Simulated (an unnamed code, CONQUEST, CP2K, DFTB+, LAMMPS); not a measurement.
# CP2K runs on free surface of aqueous Sr2+ and acetate, 4.6 mol of salt per kg of water at 360 K (102 atoms)

Wanted: CP2K inputs and outputs for free surface of aqueous Sr2+ and acetate, 4.6 mol of salt per kg of water at 360 K (102 atoms), checked against a plane-wave reference.

Method: the method is named at each step, in CP2K 2026.2.

### 1. The starting structure

The cell holds 102 atoms: 8 C, 32 O, 60 H and 2 Sr. Cell: a = 10.022 Å, b = 10.022 Å, c = 21.418 Å, α = 90.0°, β = 90.0°, γ = 90.0°. 24 H2O, 2 Sr2+, 4 acetate placed at random, at 1.48 g/cm³, as a film with 12 Å of vacuum; overlaps pushed apart, then 10 ps at 400 K with divalent ions of Li, Roberts, Chakravorty and Merz (J. Chem. Theory Comput. 9, 2733 (2013)); MMFF94 bonds, angles, torsions, charges and radii (Halgren, J. Comput. Chem. 17, 490 (1996)) in harmonic and 12-6 forms; SPC/E water (Berendsen, Grigera and Straatsma, J. Phys. Chem. 91, 6269 (1987)). Snapshot after 20 ps at 360 K and fixed volume. Vacuum lies along c.

The yardstick, on the same geometry:

| Quantity | Value |
| --- | --- |
| method | Kohn-Sham DFT, PBE, PAW, plane waves (unnamed code); cutoff 420 eV, Γ point, fermi-dirac smearing of 0.05 eV; PAW set soft_2 |
| r.m.s. force component | 0.7266 eV/Å |
| longest force | 2.928 eV/Å |
| gap (highest filled to lowest empty level) | 4.336 eV |
| SCF cycles | 9 |
| time | 13 s on 4 threads of Intel Xeon 6975P-C (Granite Rapids), shared host |
| CPU time | 48 s |

### 2. PBE, DZVP-MOLOPT-SR, 600/50 Ry, OT DIIS

Method: Kohn-Sham DFT, PBE, GTH-PBE pseudopotentials, Gaussian and plane waves, DZVP-MOLOPT-SR-GTH, orbital transformation.

Input file input.inp:

```
&GLOBAL
  PROJECT cell
  RUN_TYPE ENERGY_FORCE
  PRINT_LEVEL LOW
&END GLOBAL
&FORCE_EVAL
  METHOD QS
  &DFT
    BASIS_SET_FILE_NAME BASIS_MOLOPT
    POTENTIAL_FILE_NAME GTH_POTENTIALS
    &MGRID
      CUTOFF 600
      REL_CUTOFF 50
      NGRIDS 5
    &END MGRID
    &QS
      EPS_DEFAULT 1.0E-12
    &END QS
    &SCF
      SCF_GUESS ATOMIC
      EPS_SCF 1.0E-06
      MAX_SCF 30
      &OT
        MINIMIZER DIIS
        PRECONDITIONER FULL_ALL
        ENERGY_GAP 0.001
      &END OT
      &OUTER_SCF
        EPS_SCF 1.0E-06
        MAX_SCF 8
      &END OUTER_SCF
      &PRINT
        &RESTART OFF
        &END RESTART
      &END PRINT
    &END SCF
    &XC
      &XC_FUNCTIONAL PBE
      &END XC_FUNCTIONAL
    &END XC
    &PRINT
      &MULLIKEN ON
      &END MULLIKEN
      &HIRSHFELD ON
        SHAPE_FUNCTION DENSITY
      &END HIRSHFELD
      &MO_CUBES
        NHOMO 1
        NLUMO 4
        WRITE_CUBE F
      &END MO_CUBES
    &END PRINT
  &END DFT
  &SUBSYS
    &CELL
      A 10.02244 0.00000 0.00000
      B 0.00000 10.02244 0.00000
      C 0.00000 0.00000 21.41834
    &END CELL
    &COORD
      C 7.32640 6.48562 6.97038
      C 7.74534 5.84659 8.28890
      O 7.64642 4.59609 8.41334
      O 8.36262 6.63115 9.06681
      H 7.55532 7.61074 7.12802
      H 6.24879 6.20690 6.81853
      H 8.02046 6.15318 6.17898
      C 8.83057 8.97169 13.46014
      C 9.37950 9.40516 12.11293
      O 9.14688 0.54672 11.74239
      O 0.10564 8.57259 11.54470
      H 9.32658 7.94890 13.66833
      H 7.71106 9.00336 13.45543
      H 9.28399 9.66314 14.11619
      C 3.24968 1.18876 6.93055
      C 4.10178 0.51946 7.98197
      O 3.59425 9.59548 8.58190
      O 5.11976 1.14105 8.39599
      H 3.74759 1.99437 6.34069
      H 2.44287 1.71344 7.44330
      H 2.79716 0.47496 6.26572
      C 8.32344 5.69044 14.48008
      C 9.14057 5.07727 13.32156
      O 0.17820 4.46600 13.61671
      O 8.91225 5.49059 12.13884
      H 7.75617 6.50256 14.02773
      H 9.03202 5.95573 15.39764
      H 7.63570 4.97414 14.84612
      O 1.21923 8.52970 8.61510
      H 0.57639 9.27467 8.43733
      H 2.15051 8.89291 8.64487
      O 5.34216 3.55145 15.05024
      H 6.14125 2.97676 14.87397
      H 5.48227 4.06701 15.89562
      O 3.31432 1.89224 10.46393
      H 2.37331 1.60389 10.28701
      H 3.45644 2.81079 10.09489
      O 9.50228 0.27953 7.66006
      H 8.68875 0.85712 7.59344
      H 9.71565 9.92141 6.76027
      O 9.70272 2.98027 15.71892
      H 0.35840 2.29895 15.99500
      H 0.02165 3.48921 14.92880
      O 5.68603 7.45198 11.51793
      H 6.68557 7.44377 11.48623
      H 5.35559 6.56650 11.84477
      O 5.18892 0.26179 13.15236
      H 5.91905 0.76551 13.61393
      H 4.41990 0.13971 13.77992
      O 7.49648 1.84473 7.83569
      H 6.56239 1.55077 8.03830
      H 7.52996 2.84337 7.79413
      O 7.40318 4.11030 10.77835
      H 7.54750 4.37089 9.82374
      H 8.00963 4.64640 11.36543
      O 2.83515 5.71319 8.93530
[... 42 atom lines left out ...]
      H 1.85395 9.19048 11.32880
      H 2.68130 8.24356 12.37080
      Sr 4.93084 9.85627 10.66933
      Sr 0.47837 6.54084 10.31914
    &END COORD
    &KIND C
      BASIS_SET DZVP-MOLOPT-SR-GTH-q4
      POTENTIAL GTH-PBE-q4
    &END KIND
    &KIND O
      BASIS_SET DZVP-MOLOPT-SR-GTH-q6
      POTENTIAL GTH-PBE-q6
    &END KIND
    &KIND H
      BASIS_SET DZVP-MOLOPT-SR-GTH-q1
      POTENTIAL GTH-PBE-q1
    &END KIND
    &KIND Sr
      BASIS_SET DZVP-MOLOPT-SR-GTH-q10
      POTENTIAL GTH-PBE-q10
    &END KIND
  &END SUBSYS
  &PRINT
    &FORCES ON
    &END FORCES
  &END PRINT
&END FORCE_EVAL
```

Started as:

```sh
$ OMP_NUM_THREADS=2 cp2k.psmp -i input.inp > output.txt
```

Numbers of over 12 decimals in the logs are rounded to 6 here.

The program printed:

```text
CP2K| version string:                                       CP2K version 2026.2
 CP2K| Input file name                                                 input.inp
 GLOBAL| Basis set file name                                        BASIS_MOLOPT
 GLOBAL| Potential file name                                      GTH_POTENTIALS
 GLOBAL| Run type                                                   ENERGY_FORCE
 GLOBAL| Total number of message passing processes                             1
 GLOBAL| Number of threads for this process                                    2
 TOTAL NUMBERS AND MAXIMUM NUMBERS
  Total number of            - Atomic kinds:                                   4
                             - Atoms:                                        102
                             - Shell sets:                                   102
                             - Shells:                                       392
                             - Primitive Cartesian functions:                512
                             - Cartesian basis functions:                    890
                             - Spherical basis functions:                    848
  Maximum angular momentum of- Orbital basis functions:                        2
                             - Local part of the GTH pseudopotential:          2
                             - Non-local part of the GTH pseudopotential:      3
 SCF PARAMETERS         Density guess:                                    ATOMIC
                        max_scf:                                              30
                        eps_scf:                                        1.00E-06
                        Outer loop SCF in use
                        eps_scf                                         1.00E-06
                        max_scf                                                8
 Extrapolation method: initial_guess
 Number of electrons:                                                        304
[... lines left out ...]
  Step     Update method      Convergence         Total energy    Change
[... lines left out ...]
  Exchange-correlation energy:                               -157.091472
  Total energy:                                              -656.265275
  outer SCF iter =    1 RMS gradient =   0.28E-04 energy =       -656.2652747979
  ----------------------------------- OT ---------------------------------------
  Minimizer      : DIIS                : direct inversion
                                         in the iterative subspace
                                         using   7 DIIS vectors
                                         safer DIIS on
  Preconditioner : FULL_ALL            : diagonalization, state selective
  Precond_solver : DEFAULT
  stepsize       :    0.15000000                  energy_gap     :    0.00100000
  eps_taylor     :   0.10000E-15                  max_taylor     :             4
  ----------------------------------- OT ---------------------------------------
  Step     Update method      Convergence         Total energy    Change
[...]
4 OT DIIS     0.15E+00     0.00000234      -656.2654284799 -1.62E-06
     5 OT DIIS     0.15E+00     0.00000047      -656.2654285045 -2.47E-08
  *** SCF run converged in     5 steps ***
  Electronic density on regular grids:       -304.0000000000        0.0000000000
  Core density on regular grids:              303.9999999999       -0.0000000001
  Total charge density on r-space grids:       -0.0000000001
  Total charge density g-space grids:          -0.0000000001
  Overlap energy of the core charge distribution:               4.85976e-06
  Self energy of the core charge distribution:              -1637.686624
  Core Hamiltonian energy:                                    470.847572
  Hartree energy:                                             667.664912
  Exchange-correlation energy:                               -157.091293
  Total energy:                                              -656.265429
  outer SCF iter =    2 RMS gradient =   0.47E-06 energy =       -656.2654285045
  outer SCF loop converged in   2 iterations or   35 steps
 !-----------------------------------------------------------------------------!
                     Mulliken Population Analysis
 #  Atom  Element  Kind  Atomic population                           Net charge
       1     C        1          4.313465                             -0.313465
       2     C        1          3.699002                              0.300998
       3     O        2          6.374631                             -0.374631
[...]
101     Sr       4          8.613447                              1.386553
     102     Sr       4          8.636205                              1.363795
 # Total charge                            304.000000                  0.000000
 !-----------------------------------------------------------------------------!
 !-----------------------------------------------------------------------------!
                           Hirshfeld Charges
  #Atom  Element  Kind  Ref Charge     Population                    Net charge
      1       C      1       4.000          4.131                        -0.131
      2       C      1       4.000          3.783                         0.217
      3       O      2       6.000          6.143                        -0.143
[...]
101       Sr     4      10.000          9.515                         0.485
    102       Sr     4      10.000          9.478                         0.522
  Total Charge                                                            0.000
 !-----------------------------------------------------------------------------!
  Eigenvalues of the occupied subspace spin            1
      -1.34743856     -1.32263064     -0.92724063     -0.92045209
      -0.92015077     -0.91557238     -0.87188945     -0.85343892
      -0.84812461     -0.84348334     -0.84018805     -0.83827266
[...]
-0.14591459     -0.14538533     -0.14195894     -0.13901316
 Fermi Energy [eV] :   -3.782741
  Using OT eigensolver for additional unoccupied orbitals spin            1
  Lowest Eigenvalues of the unoccupied subspace spin            1
 OT| Eigensolver reached convergence in 143 iterations
       0.03054703      0.03472109      0.05401995      0.05488489
 HOMO - LUMO gap [eV] :    4.613967
 ENERGY| Total FORCE_EVAL ( QS ) energy [hartree]           -656.265429
 FORCES| Atomic forces [hartree/bohr]
 FORCES|   Atom     x               y               z               |f|
 FORCES|      1 -4.37017301E-03  2.66936800E-02  1.80959973E-02   3.25440637E-02
 FORCES|      2  1.85615666E-02  2.82525068E-02 -4.59715107E-02   5.70623842E-02
 FORCES|      3 -1.17239839E-02 -1.10773949E-02 -7.84740102E-03   1.79371731E-02
[...]
FORCES|    101  7.12083405E-03  2.89559159E-04  8.65807659E-03   1.12139383E-02
 FORCES|    102  2.23990326E-02 -1.78331181E-02 -5.59798807E-03   2.91731766E-02
 FORCES| Sum     9.94134000E-04  7.35113894E-03  9.36141982E-04
 FORCES| Total atomic force                                       7.47689160E-03
```

Hardware: 2 threads of Intel Xeon 6975P-C (Granite Rapids), shared host.

Banners, paths, timers and routine set-up lines are dropped from the logs unmarked, and long logs keep their key lines alone; longer cuts are marked.

Numbers from this run, and their distance from the reference:

* r.m.s. force component: 0.758 eV/Å
* r.m.s. difference of force components: 92.24 meV/Å
* longest difference of force vectors: 474.7 meV/Å
* force difference over r.m.s. force: 12.7 %
* slope of forces against the reference's: 1.036
* correlation of force components: 0.9932
* gap (highest filled to lowest empty level): 4.614 eV
* gap difference: 0.2784 eV

Length of the force difference by element (eV/Å):

```tsv
element	atoms	mean	most
C	8	0.25	0.46
H	60	0.047	0.13
O	32	0.18	0.47
Sr	2	0.070	0.099
```

Local excerpt of 10 atoms (numbers count through the whole input) about O83, picked at random; x, y, z are measured from there.

```tsv
atom	x	y	z	distance (Å)	bonds	Hirshfeld charge (e)	Fx	Fy	Fz (eV/Å)
O83	0.00	0.00	0.00	0.00	2	-0.25	0.87	0.06	0.58
H84	0.84	-0.08	0.53	1.00	1	0.17	-1.42	-0.24	-0.70
H85	-0.53	-0.84	0.09	1.00	1	0.11	1.20	0.13	0.36
H64	0.01	1.26	-0.96	1.59	1	0.09	-0.33	0.49	0.50
O62	-0.06	2.20	-1.30	2.56	2	-0.28	-0.32	0.94	0.09
O80	-0.84	-2.43	0.45	2.61	2	-0.27	-0.78	0.32	0.03
H63	-0.63	2.74	-0.69	2.89	1	0.14	0.95	-0.93	-0.67
H82	-1.68	-2.38	-0.09	2.92	1	0.13	1.02	-0.87	0.77
H81	-0.64	-3.39	0.66	3.51	1	0.13	-0.74	0.79	-0.81
H100	-0.18	1.11	-3.38	3.56	1	0.17	-0.27	1.14	-0.90
```

Forces lie 13 % from the reference's.

### 3. GFN1-xTB, OT DIIS

Method: GFN1-xTB tight binding (the program's own implementation), orbital transformation.

Input file input.inp:

```
&GLOBAL
  PROJECT cell
  RUN_TYPE ENERGY_FORCE
  PRINT_LEVEL LOW
&END GLOBAL
&FORCE_EVAL
  METHOD QS
  &DFT
    &QS
      METHOD XTB
      &XTB
        GFN_TYPE 1
        DO_EWALD T
        CHECK_ATOMIC_CHARGES F
      &END XTB
    &END QS
    &SCF
      SCF_GUESS ATOMIC
      EPS_SCF 1.0E-06
      MAX_SCF 30
      &OT
        MINIMIZER DIIS
        PRECONDITIONER FULL_SINGLE_INVERSE
      &END OT
      &OUTER_SCF
        EPS_SCF 1.0E-06
        MAX_SCF 8
      &END OUTER_SCF
      &PRINT
        &RESTART OFF
        &END RESTART
      &END PRINT
    &END SCF
    &PRINT
      &MULLIKEN ON
      &END MULLIKEN
      &MO_CUBES
        NHOMO 1
        NLUMO 4
        WRITE_CUBE F
      &END MO_CUBES
    &END PRINT
  &END DFT
  &SUBSYS
    &CELL
      A 10.02244 0.00000 0.00000
      B 0.00000 10.02244 0.00000
      C 0.00000 0.00000 21.41834
    &END CELL
    &TOPOLOGY
      COORD_FILE_NAME structure.xyz
      COORD_FILE_FORMAT XYZ
    &END TOPOLOGY
  &END SUBSYS
  &PRINT
    &FORCES ON
    &END FORCES
  &END PRINT
&END FORCE_EVAL
```

Input file structure.xyz:

```xyz
102

C 7.32640 6.48562 6.97038
C 7.74534 5.84659 8.28890
O 7.64642 4.59609 8.41334
O 8.36262 6.63115 9.06681
H 7.55532 7.61074 7.12802
H 6.24879 6.20690 6.81853
H 8.02046 6.15318 6.17898
C 8.83057 8.97169 13.46014
C 9.37950 9.40516 12.11293
O 9.14688 0.54672 11.74239
O 0.10564 8.57259 11.54470
H 9.32658 7.94890 13.66833
H 7.71106 9.00336 13.45543
H 9.28399 9.66314 14.11619
C 3.24968 1.18876 6.93055
C 4.10178 0.51946 7.98197
O 3.59425 9.59548 8.58190
O 5.11976 1.14105 8.39599
H 3.74759 1.99437 6.34069
H 2.44287 1.71344 7.44330
[... 78 atom lines left out ...]
H 1.85395 9.19048 11.32880
H 2.68130 8.24356 12.37080
Sr 4.93084 9.85627 10.66933
Sr 0.47837 6.54084 10.31914
```

Started as:

```sh
$ OMP_NUM_THREADS=1 cp2k.psmp -i input.inp > output.txt
```

The program printed:

```text
CP2K| version string:                                       CP2K version 2026.2
 CP2K| Input file name                                                 input.inp
 GLOBAL| Basis set file name                                           BASIS_SET
 GLOBAL| Potential file name                                           POTENTIAL
[... lines left out ...]
 Number of electrons:                                                        288
[... lines left out ...]
  Step     Update method    Convergence         Total energy    Change
[... lines left out ...]
  *** SCF run converged in    20 steps ***
[... lines left out ...]
  Total energy:                                              -201.448013
[... lines left out ...]
  outer SCF loop converged in   1 iterations or   20 steps
[... lines left out ...]
      -0.67500058     -0.67380405     -0.67355322     -0.66597773
[...]
-0.35714201     -0.35586629     -0.34923051     -0.34655109
      -0.34181574     -0.33674921     -0.33590711     -0.32956219
 Fermi Energy [eV] :   -8.967843
 ENERGY| Total FORCE_EVAL ( QS ) energy [hartree]           -201.448013
 FORCES| Atomic forces [hartree/bohr]
 FORCES|   Atom     x               y               z               |f|
 FORCES|      1 -4.24281394E-03  2.60259800E-02  8.47022501E-03   2.76965308E-02
 FORCES|      2  3.60437489E-02  7.50490472E-03 -6.76302115E-04   3.68229930E-02
 FORCES|      3 -1.01996289E-02  2.31094703E-02 -2.46800311E-02   3.53154921E-02
[...]
FORCES|    101  1.26183217E-03 -3.97842684E-03  1.92549204E-03   4.59647910E-03
 FORCES|    102  1.02452220E-02 -2.12658576E-03  1.35447048E-03   1.05509019E-02
 FORCES| Sum     8.20524204E-16 -1.28317496E-14  2.56999283E-15
 FORCES| Total atomic force                                       1.31122813E-14
```

Against the reference:

```
r.m.s. force component                  : 0.8203 eV/Å
r.m.s. difference of force components   : 463.9 meV/Å
longest difference of force vectors     : 2747 meV/Å
force difference over r.m.s. force      : 63.85 %
slope of forces against the reference's : 0.9334
correlation of force components         : 0.8268
```

Against the first run (13 %), the force difference from the reference is 64 % (20 SCF steps against 35); the model has changed, so this is no error of the program alone.

(Continued in part 2 of 2.)

[Also dropped from logs without a mark: logging warnings of Python, and SIESTA's first energy breakdown and zero terms.]

[Logs are printed without paths, hosts, clocks, repeated set-up lines and the standing remarks that a program may print on its own settings, such as how far it seeks lower states.]

[Hosts, paths, dates, database ids (printed as entryN), source tags and the programs' standing remarks are cut or masked in the printed files.]

[The MMFF94 radii named for the starting cell were scaled by 0.96; in molecules described by MMFF94, hydrogen bound to N, O or S took a small fixed 12-6 site in their place.]
